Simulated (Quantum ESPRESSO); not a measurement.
# Grüneisen parameters and expansion of BeS (F-43m), part 4 of 8

Aim: how the vibrations of BeS shift with volume, and the expansion that follows.

What experiment has found for this phase:
- heat capacity C_P per formula unit 34.2 J/mol/K and bulk modulus 105 GPa near room temperature (given in “High-Throughput Prediction of Finite-Temperature Properties using the Quasi-Harmonic Approximation”, 2016, arXiv:1603.06924)

Quantum ESPRESSO 7.5; DFT LDA, scalar-relativistic, plane waves, GBRV ultrasoft pseudopotentials.

So far. Step 3 (Relaxation): After the last step pw.x solved the final cell once more on a basis chosen for it, which moves the energy without moving the atoms. Step 4 (Self-consistent run): On a basis chosen for the relaxed cell the pressure is -0.011 GPa, small enough for phonons.

The database entry behind the starting cell differs from later determinations by our own check (0.1 to 0.3 % short, probably kX units), so it need not match the best structure at ambient conditions.

## (5) Born charges and dielectric tensor

In a polar crystal the Born charges and ε∞ give the long-range dipole term that a finite supercell misses. They are those of this k-mesh and were not tested on a denser one; where the gap is small they converge slowly, and the LO modes with them.

Input file ph.in:

```
phonons
 &inputph
    prefix='x',
    outdir='./tmp',
    fildyn='x.dyn',
    tr2_ph=1.0d-18,
    epsil=.true.,
 /
0.000000000 0.000000000 0.000000000
```

Input file scf.in:

```
 &control
    calculation='scf',
    prefix='x',
    outdir='./tmp',
    pseudo_dir='./pseudo',
    tprnfor=.true.,
    tstress=.true.,
 /
 &system
    ibrav=0,
    nat=2,
    ntyp=2,
    ecutwfc=45.0,
    ecutrho=270.0,
    occupations='fixed',
    nbnd=7,
 /
 &electrons
    conv_thr=1.0d-12,
    mixing_beta=0.7,
    electron_maxstep=100,
 /
ATOMIC_SPECIES
 Be      9.0122  Be.upf
 S      32.0600  S.upf
CELL_PARAMETERS angstrom
     0.000000000    2.398370032    2.398370032
     2.398370032    0.000000000    2.398370032
     2.398370032    2.398370032    0.000000000
ATOMIC_POSITIONS crystal
 Be     0.000000000   0.000000000   0.000000000
 S      0.250000000   0.250000000   0.250000000
K_POINTS automatic
 8 8 8 0 0 0
```

Command:

```sh
$ OMP_NUM_THREADS=1 mpirun -n 8 ph.x -nk 8 -in ph.in > ph.out
```

Output:

```text
[banner, memory and clock lines left out]
Program PHONON v.7.5

     ./tmp/x.save/

     IMPORTANT: XC functional enforced from input :
     Exchange-correlation= PZ
                           (   1   1   0   0   0   0   0)
     Any further DFT definition will be discarded
     Please, verify this is what you really want

     G-vector sticks info

     Reading collected, re-writing distributed wavefunctions in ./tmp/

     Number and degeneracy of irreps per q-point
       N         xq(1)         xq(2)         xq(3)   N irreps
       1   0.000000000   0.000000000   0.000000000       2
        3   3

     Calculation of q =    0.0000000   0.0000000   0.0000000

     phonons

     bravais-lattice index     =            0
     lattice parameter (alat)  =       6.4096  a.u.
     unit-cell volume          =     186.1981 (a.u.)^3
     number of atoms/cell      =            2
     number of atomic types    =            2
     kinetic-energy cut-off    =      45.0000  Ry
     charge density cut-off    =     270.0000  Ry
     convergence threshold     =      1.0E-18
     beta                      =       0.7000
     number of iterations used =            4
     Exchange-correlation= PZ
                           (   1   1   0   0   0   0   0)

     celldm(1)=    6.40959  celldm(2)=    0.00000  celldm(3)=    0.00000
     celldm(4)=    0.00000  celldm(5)=    0.00000  celldm(6)=    0.00000

     crystal axes: (cart. coord. in units of alat)
               a(1) = (  0.0000  0.7071  0.7071 )
               a(2) = (  0.7071  0.0000  0.7071 )
               a(3) = (  0.7071  0.7071  0.0000 )

     reciprocal axes: (cart. coord. in units 2 pi/alat)
               b(1) = ( -0.7071  0.7071  0.7071 )
               b(2) = (  0.7071 -0.7071  0.7071 )
               b(3) = (  0.7071  0.7071 -0.7071 )

     Atoms inside the unit cell:

     Cartesian axes

     site n.  atom      mass           positions (alat units)
        1  Be      9.0122   tau(    1) = (    0.00000    0.00000    0.00000  )
        2  S      32.0600   tau(    2) = (    0.35355    0.35355    0.35355  )

     Computing dynamical matrix for
                    q = (   0.0000000   0.0000000   0.0000000 )

     25 Sym.Ops. (with q -> -q+G )

     G cutoff =  280.9727  (  13851 G-vectors)     FFT grid: ( 36, 36, 36)
     G cutoff =  187.3151  (   7631 G-vectors)  smooth grid: ( 27, 27, 27)
     number of k points=    29
                       cart. coord. in units 2pi/alat
        k(    1) = (   0.0000000   0.0000000   0.0000000), wk =   0.0039062
        k(    2) = (   0.0883883   0.0883883  -0.0883883), wk =   0.0312500
        k(    3) = (   0.1767767   0.1767767  -0.1767767), wk =   0.0312500
        k(    4) = (   0.2651650   0.2651650  -0.2651650), wk =   0.0312500
        k(    5) = (  -0.3535534  -0.3535534   0.3535534), wk =   0.0156250
        k(    6) = (   0.1767767   0.0000000   0.0000000), wk =   0.0234375
        k(    7) = (   0.2651650   0.0883883  -0.0883883), wk =   0.0937500
        k(    8) = (   0.3535534   0.1767767  -0.1767767), wk =   0.0937500
        k(    9) = (  -0.2651650  -0.4419417   0.4419417), wk =   0.0937500
        k(   10) = (  -0.1767767  -0.3535534   0.3535534), wk =   0.0937500
        k(   11) = (  -0.0883883  -0.2651650   0.2651650), wk =   0.0937500
        k(   12) = (   0.0000000  -0.1767767   0.1767767), wk =   0.0468750
        k(   13) = (   0.3535534   0.0000000   0.0000000), wk =   0.0234375
        k(   14) = (   0.4419417   0.0883883  -0.0883883), wk =   0.0937500
        k(   15) = (  -0.1767767  -0.5303301   0.5303301), wk =   0.0937500
        k(   16) = (  -0.0883883  -0.4419417   0.4419417), wk =   0.0937500
[...]
k(   22) = (   0.3535534   0.1767767   0.0000000), wk =   0.0937500
        k(   23) = (  -0.2651650  -0.4419417   0.6187184), wk =   0.1875000
        k(   24) = (  -0.1767767  -0.3535534   0.5303301), wk =   0.0937500
        k(   25) = (  -0.1767767  -0.5303301   0.7071068), wk =   0.0937500
        k(   26) = (  -0.0883883  -0.4419417   0.6187184), wk =   0.1875000
        k(   27) = (   0.0000000  -0.3535534   0.5303301), wk =   0.0937500
        k(   28) = (  -0.7071068   0.1767767  -0.0000000), wk =   0.0468750
        k(   29) = (  -0.7071068   0.3535534   0.0000000), wk =   0.0234375

     PseudoPot. # 1 for Be read from file:
     ./pseudo/Be.upf
     Pseudo is Ultrasoft, Zval =  4.0
     Using radial grid of  769 points,  6 beta functions with:
                l(1) =   0
                l(2) =   0
                l(3) =   0
                l(4) =   1
                l(5) =   1
                l(6) =   2
     Q(r) pseudized with 10 coefficients,  rinner =    1.000   1.000   1.000
                                                       1.000   1.000

     PseudoPot. # 2 for S  read from file:
     ./pseudo/S.upf
     Pseudo is Ultrasoft + core correction, Zval =  6.0
     Using radial grid of  907 points,  6 beta functions with:
                l(1) =   0
                l(2) =   0
                l(3) =   1
                l(4) =   1
                l(5) =   2
                l(6) =   2
     Q(r) pseudized with  8 coefficients,  rinner =    1.300   1.300   1.300
                                                       1.300   1.300

     Mode symmetry, T_d (-43m)  point group:

     Electric field:
     Dielectric constant
     Born effective charges as d Force / d E

     Atomic displacements:
     There are    2 irreducible representations

     Representation     1      3 modes -  To be done

     Representation     2      3 modes -  To be done

     Alpha used in Ewald sum =   2.8000

     Electric Fields Calculation

      thresh= 1.000E-02 alpha_mix =  0.700 |ddv_scf|^2 =  2.446E-07

      thresh= 4.946E-05 alpha_mix =  0.700 |ddv_scf|^2 =  1.605E-08

      thresh= 1.267E-05 alpha_mix =  0.700 |ddv_scf|^2 =  7.542E-11

      thresh= 8.684E-07 alpha_mix =  0.700 |ddv_scf|^2 =  3.107E-13

      thresh= 5.574E-08 alpha_mix =  0.700 |ddv_scf|^2 =  2.734E-15

      thresh= 5.229E-09 alpha_mix =  0.700 |ddv_scf|^2 =  1.274E-17

      thresh= 3.569E-10 alpha_mix =  0.700 |ddv_scf|^2 =  8.031E-20

     End of electric fields calculation

          Dielectric constant in cartesian axis

          (       5.468472350       0.000000000       0.000000000 )
          (       0.000000000       5.468472350       0.000000000 )
          (       0.000000000       0.000000000       5.468472350 )

          Effective charges (d Force / dE) in cartesian axis without acoustic sum rule applied (asr)

           atom    1  Be    Mean Z*:        1.55153
      Ex  (        1.55153       -0.00000       -0.00000 )
      Ey  (       -0.00000        1.55153       -0.00000 )
      Ez  (        0.00000       -0.00000        1.55153 )
           atom    2  S     Mean Z*:       -1.54591
      Ex  (       -1.54591       -0.00000       -0.00000 )
      Ey  (       -0.00000       -1.54591        0.00000 )
      Ez  (       -0.00000        0.00000       -1.54591 )

          Effective charges Sum: Mean:        0.00562
              0.00562       -0.00000       -0.00000
             -0.00000        0.00562        0.00000
             -0.00000        0.00000        0.00562

          Effective charges (d Force / dE) in cartesian axis with asr applied:
           atom    1  Be    Mean Z*:        1.54872
      E*x (        1.54872        0.00000        0.00000 )
      E*y (       -0.00000        1.54872       -0.00000 )
      E*z (        0.00000       -0.00000        1.54872 )
           atom    2  S     Mean Z*:       -1.54872
      E*x (       -1.54872       -0.00000       -0.00000 )
      E*y (        0.00000       -1.54872        0.00000 )
      E*z (       -0.00000        0.00000       -1.54872 )

     Representation #   1 modes #   1   2   3

     Self-consistent Calculation

      thresh= 1.000E-02 alpha_mix =  0.700 |ddv_scf|^2 =  1.789E-07

      thresh= 4.230E-05 alpha_mix =  0.700 |ddv_scf|^2 =  1.130E-08

      thresh= 1.063E-05 alpha_mix =  0.700 |ddv_scf|^2 =  3.209E-10

      thresh= 1.791E-06 alpha_mix =  0.700 |ddv_scf|^2 =  4.939E-13

      thresh= 7.028E-08 alpha_mix =  0.700 |ddv_scf|^2 =  1.174E-14

      thresh= 1.083E-08 alpha_mix =  0.700 |ddv_scf|^2 =  1.934E-17

      thresh= 4.398E-10 alpha_mix =  0.700 |ddv_scf|^2 =  7.533E-19

     End of self-consistent calculation

     Convergence has been achieved

     Representation #   2 modes #   4   5   6

     Self-consistent Calculation

      thresh= 1.000E-02 alpha_mix =  0.700 |ddv_scf|^2 =  3.061E-07

      thresh= 5.533E-05 alpha_mix =  0.700 |ddv_scf|^2 =  6.320E-09

      thresh= 7.950E-06 alpha_mix =  0.700 |ddv_scf|^2 =  2.848E-10

      thresh= 1.688E-06 alpha_mix =  0.700 |ddv_scf|^2 =  1.284E-11

      thresh= 3.583E-07 alpha_mix =  0.700 |ddv_scf|^2 =  8.176E-14

      thresh= 2.859E-08 alpha_mix =  0.700 |ddv_scf|^2 =  4.467E-16

      thresh= 2.113E-09 alpha_mix =  0.700 |ddv_scf|^2 =  2.138E-17

      thresh= 4.624E-10 alpha_mix =  0.700 |ddv_scf|^2 =  1.458E-19

     End of self-consistent calculation

     Convergence has been achieved

     Number of q in the star =    1
     List of q in the star:
          1   0.000000000   0.000000000   0.000000000

          Dielectric constant in cartesian axis

          (       5.468472350       0.000000000       0.000000000 )
          (       0.000000000       5.468472350       0.000000000 )
          (       0.000000000       0.000000000       5.468472350 )

          Effective charges (d Force / dE) in cartesian axis without acoustic sum rule applied (asr)

           atom    1  Be    Mean Z*:        1.55153
      Ex  (        1.55153       -0.00000       -0.00000 )
      Ey  (       -0.00000        1.55153       -0.00000 )
      Ez  (        0.00000       -0.00000        1.55153 )
           atom    2  S     Mean Z*:       -1.54591
      Ex  (       -1.54591       -0.00000       -0.00000 )
      Ey  (       -0.00000       -1.54591        0.00000 )
      Ez  (       -0.00000        0.00000       -1.54591 )

          Effective charges Sum: Mean:        0.00562
              0.00562       -0.00000       -0.00000
             -0.00000        0.00562        0.00000
             -0.00000        0.00000        0.00562

          Effective charges (d Force / dE) in cartesian axis with asr applied:
           atom    1  Be    Mean Z*:        1.54872
      E*x (        1.54872        0.00000        0.00000 )
      E*y (       -0.00000        1.54872       -0.00000 )
      E*z (        0.00000       -0.00000        1.54872 )
           atom    2  S     Mean Z*:       -1.54872
      E*x (       -1.54872       -0.00000       -0.00000 )
      E*y (        0.00000       -1.54872        0.00000 )
      E*z (       -0.00000        0.00000       -1.54872 )

     Diagonalizing the dynamical matrix

     q = (    0.000000000   0.000000000   0.000000000 )

 **************************************************************************
     freq (    1) =      -0.221178 [THz] =      -7.377689 [cm-1]
     freq (    2) =      -0.221178 [THz] =      -7.377689 [cm-1]
     freq (    3) =      -0.221178 [THz] =      -7.377689 [cm-1]
     freq (    4) =      17.793557 [THz] =     593.529180 [cm-1]
     freq (    5) =      17.793557 [THz] =     593.529180 [cm-1]
     freq (    6) =      17.793557 [THz] =     593.529180 [cm-1]
 **************************************************************************

     Mode symmetry, T_d (-43m)  point group:

     freq (   1-   3) =         -7.4  [cm-1]   --> T_2  G_15 P_4   I+R
     freq (   4-   6) =        593.5  [cm-1]   --> T_2  G_15 P_4   I+R
```

The job ended after 37 s (8 MPI ranks of Arm Neoverse N1, shared host).

Numbers from this step:

```
Γ frequencies : -7.38, -7.38, -7.38, 593.5, 593.5, 593.5 cm⁻¹ (negative: imaginary)
Γ symmetry    : T_2 G_15 P_4 I+R, T_2 G_15 P_4 I+R, T_2 G_15 P_4 I+R, T_2 G_15 P_4 I+R, T_2 G_15 P_4 I+R, T_2 G_15 P_4 I+R
```

ε∞:

```
5.47 0.00 0.00
0.00 5.47 0.00
0.00 0.00 5.47
```

Born charge (rows field, columns displacement), before the sum rule (e), principal values of the symmetric part by kind of site:

| atom | atoms with these values | low | middle | high | mean |
| --- | --- | --- | --- | --- | --- |
| Be1 | 1 | 1.55 | 1.55 | 1.55 | 1.55 |
| S2 | 1 | -1.55 | -1.55 | -1.55 | -1.55 |

In full for Be1:

```
1.55 0.00 0.00
0.00 1.55 0.00
0.00 0.00 1.55
```

The Born charges sum to zero within 0.0056 e; the rest is removed before use. Acoustic frequencies in this log differ from zero by the error of the sum rule, which ph.x does not impose.

[end of part 4 of 8]

[Logs are printed without paths, hosts, clocks, repeated set-up lines and the standing remarks that a program may print on its own settings, such as how far it seeks lower states.]

[Hosts, paths, dates, database ids (printed as entryN), source tags and the programs' standing remarks are cut or masked in the printed files.]

[A step with changed settings may run another functional than the one named; its input shows which.]

[Of the runs on displaced cells, only some may be shown.]
